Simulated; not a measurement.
# Starting-point dependence of the GW gap of GaP (P6_3mc)

Aim: G0W0 for GaP (P6_3mc) on several starting functionals, at one mesh, band count and screening cutoff.

Program: an electronic-structure code. Level of theory: G0W0 on several functionals, plane waves, PAW. Results are calculated unless marked as measured.

Report form: the programs' logs are mostly left out.

In doubt: masses and optical values from hybrid runs of this build are listed as unsure (steps 3, 4), which bears on the screening that GW takes from such a start.

**1. Starting point**

It takes space group P6_3mc (No. 186, hexagonal). Conventional cell: a = 3.842 Å, b = 3.842 Å, c = 6.333 Å, α = 90.00°, β = 90.00°, γ = 120.00°. Nearest to Ga lie 4 P at 2.36 to 2.37 Å. Nearest to P lie 4 Ga at 2.36 to 2.37 Å. Farther neighbours are not listed.

The cell and positions are those that the Materials Project relaxed with its own functionals (PBE, PBE+U or r2SCAN), kept fixed. This is not the form that GaP usually takes at ambient conditions.

**2. G0W0 on r2SCAN**

G0W0 replaces the xc potential by the self-energy, built once from these orbitals. Only a window of levels is corrected, while the sums run over the empty bands that the input names. This step takes PAW set soft_1 files.

This step: G0W0 on r2SCAN, plane waves, PAW; PAW set soft_1.

The input, input.yaml:

```yaml
crystal:
  lattice:
    - [3.8417188846, 0.0, 0.0]
    - [-1.9208594423, 3.3270261483, 0.0]
    - [0.0, 0.0, 6.33293273]
  atoms:
    - { symbol: Ga, position: [0.66666667, 0.33333333, 0.50005449] }
    - { symbol: Ga, position: [0.33333333, 0.66666667, 5.449e-05] }
    - { symbol: P, position: [0.66666667, 0.33333333, 0.87394551] }
    - { symbol: P, position: [0.33333333, 0.66666667, 0.37394551] }
kpoints:
  mp_grid: { grid: [6, 6, 4] }
hamiltonian:
  xc: r2scan
  pseudopotentials: { kind: paw, paw: { folder: soft_1 } }
scf:
  occupations: { method: fixed }
gw:
  n_empty_bands: 241
  ecut_chi: 120
  qp_bands: [v2, c2]
  qp_kpoints: band_edges
  screening: { model: contour_deformation }
```

The run is started by

```sh
$ dft run input.yaml --threads 3 --pin off --max-ram 92160MiB --backend cuda --events-out ev --progress --plain --runs-dir out --devices 1 --max-vram 13GiB
```

Elapsed: 34 s, on 1 × NVIDIA H100 80GB HBM3 (shared by 6 runs) with 3 threads of AMD EPYC 7R13 (Zen 3), shared host; peak memory 1.6 GiB; 46 s of CPU time.

This step gave:

| Property | Result |
| --- | --- |
| bands summed | 259 |
| RPA ε∞ on this mesh (eigenvalues) | 8.667, 9.367, 9.367 |
| plane waves in the screening matrix | 245 |
| q-points in the mesh | 144 |
| G0W0 gap on the mesh | 2.270 eV |
| k of the valence top | 0, 0, 0 |
| k of the conduction bottom | 0, -0.5, 0 |
| starting gap on the mesh | 1.738 eV |
| Z at the valence top | 0.7777 |
| Z at the conduction bottom | 0.7993 |
| least direct G0W0 gap on the computed points | 2.311 eV |

The gap on the mesh goes from 1.74 eV to 2.27 eV, a correction of +0.53 eV, though a band edge has moved to another state.

**3. G0W0 on HSE06**

The same correction from a different start measures what one shot leaves open.

This step: G0W0 on HSE06, plane waves, PAW; PAW set soft_1.

Edit input.yaml of step 2 so:

```diff
@@ -13,3 +13,3 @@
 hamiltonian:
-  xc: r2scan
+  xc: hse06
   pseudopotentials: { kind: paw, paw: { folder: soft_1 } }
```

The job ended after 60 s (1 × NVIDIA H100 80GB HBM3 (shared by 6 runs) with 3 threads; peak memory 1.8 GiB).

This step gave:

```yaml
bands_summed: 259
rpa_eps_infinity_on_this_mesh_eigenvalues: 7.584, 8.029, 8.029
plane_waves_in_the_screening_matrix: 245
q_points_in_the_mesh: 144
g0w0_gap_on_the_mesh: 2.415 eV
k_of_the_valence_top: 0, 0, 0
k_of_the_conduction_bottom: 0, -0.5, 0
starting_gap_on_the_mesh: 2.173 eV
z_at_the_valence_top: 0.7909
z_at_the_conduction_bottom: 0.8113
least_direct_g0w0_gap_on_the_computed_points: 2.470 eV
```

Against the run with 6×6×4 mesh, 241 empty bands, screening to 120 eV, PAW set soft_1 files on r2SCAN, the gap moves by +0.15 eV, while the start moved by +0.44 eV.

**4. G0W0 on PBE0**

This step: G0W0 on PBE0, plane waves, PAW; PAW set soft_1.

Edit input.yaml of step 3 so:

```diff
@@ -13,3 +13,3 @@
 hamiltonian:
-  xc: hse06
+  xc: pbe0
   pseudopotentials: { kind: paw, paw: { folder: soft_1 } }
```

Wall time 63 s (1 × NVIDIA H100 80GB HBM3 (shared by 6 runs) with 3 threads); peak memory 1.8 GiB.

Numbers from this step:

| Item | Value |
| --- | --- |
| bands summed | 259 |
| RPA ε∞ on this mesh (eigenvalues) | 6.757, 7.053, 7.053 |
| plane waves in the screening matrix | 245 |
| G0W0 gap on the mesh | 2.574 eV |
| k of the valence top | 0, 0, 0 |
| k of the conduction bottom | 0, -0.5, 0 |
| starting gap on the mesh | 2.832 eV |
| least direct G0W0 gap on the computed points | 2.631 eV |

Against the run with 6×6×4 mesh, 241 empty bands, screening to 120 eV, PAW set soft_1 files on HSE06, the gap moves by +0.16 eV, while the start moved by +0.66 eV.

**5. Side by side**

All on the 6×6×4 mesh with 241 empty bands and screening to 120 eV. Times are wall times on 1 × NVIDIA H100 80GB HBM3 (shared by 6 runs) with 3 threads of AMD EPYC 7R13 (Zen 3), shared host, good to a factor of about two.

| start | starting gap (eV) | shift (eV) | G0W0 gap (eV) | RPA ε∞ (harmonic mean) | Z (valence, conduction) | time |
| --- | --- | --- | --- | --- | --- | --- |
| r2SCAN | 1.74 | +0.53 | 2.27 | 9.12 | 0.78, 0.80 | 34 s |
| HSE06 | 2.17 | +0.24 | 2.41 | 7.88 | 0.79, 0.81 | 60 s |
| PBE0 | 2.83 | −0.26 | 2.57 | 6.95 | 0.80, 0.82 | 63 s |

The parts of the quasiparticle energy at the two band edges (eV; QP = start + Σx + Σc − Vxc):

| run | edge | start | Σx | Σc | Vxc | Z | QP |
| --- | --- | --- | --- | --- | --- | --- | --- |
| r2SCAN | valence top | 6.99 | -17.20 | 1.20 | -15.61 | 0.78 | 6.61 |
| r2SCAN | conduction bottom | 8.78 | -7.60 | -3.72 | -11.42 | 0.80 | 8.88 |
| HSE06 | valence top | 6.75 | -17.05 | 1.14 | -15.68 | 0.79 | 6.52 |
| HSE06 | conduction bottom | 8.97 | -7.32 | -3.67 | -10.96 | 0.81 | 8.93 |
| PBE0 | valence top | 6.41 | -17.08 | 1.08 | -16.03 | 0.80 | 6.44 |
| PBE0 | conduction bottom | 9.30 | -7.31 | -3.59 | -10.62 | 0.82 | 9.02 |

For a hybrid start, Vxc holds its share of exact exchange. Where G0W0 reorders the edges (r2SCAN, HSE06 and PBE0), the two states listed lie further apart at the start than the starting gap.

**6. Outcome**

| Quantity | Value |
| --- | --- |
| G0W0@r2SCAN | 2.27 eV (start 1.74 eV) |
| G0W0@HSE06 | 2.41 eV (start 2.17 eV) |
| G0W0@PBE0 | 2.57 eV (start 2.83 eV) |
| known limits | not at the basis limit; no spin-orbit coupling |

**Reading.** The starting gaps span 1.09 eV and the G0W0 gaps 0.30 eV. Between r2SCAN and PBE0, 0.30 eV of the 1.09 eV survives, 28 %. PBE0 screens less than r2SCAN (ε∞ 6.95 against 9.12). Of the 0.30 eV by which its G0W0 gap is higher, the correlation part gives +0.25 eV, and exchange with the one-particle terms, which follow the orbitals, +0.06 eV. On PBE0 the correction is negative: that start lies above its own G0W0 value. The smallest correction, +0.24 eV, is on HSE06, the start nearest to reproducing itself, though another is as near within the errors. Bands and cutoff are finite, so the gap is not at the basis limit. The miss can reach some tenths of an eV and take either sign; the mesh is an error of its own. The program warns that the mesh is coarse for exact exchange, which bears on the hybrid start's gap. The many-body steps are scalar-relativistic: spin-orbit coupling is not in them.

[Paths, hosts, dates, memory and timing lines, banners, echoed tables and standing remarks are left out of the program output.]

[Logs are printed without paths, hosts, clocks, repeated set-up lines and the standing remarks that a program may print on its own settings, such as how far it seeks lower states.]

[Runs of the session that timed out or met a known fault of the program may be left out.]

[Cells called generated may have been cut or substituted from an entry of the Crystallography Open Database or the Materials Project.]

[Hosts, paths, dates, database ids (printed as entryN), source tags and the programs' standing remarks are cut or masked in the printed files.]
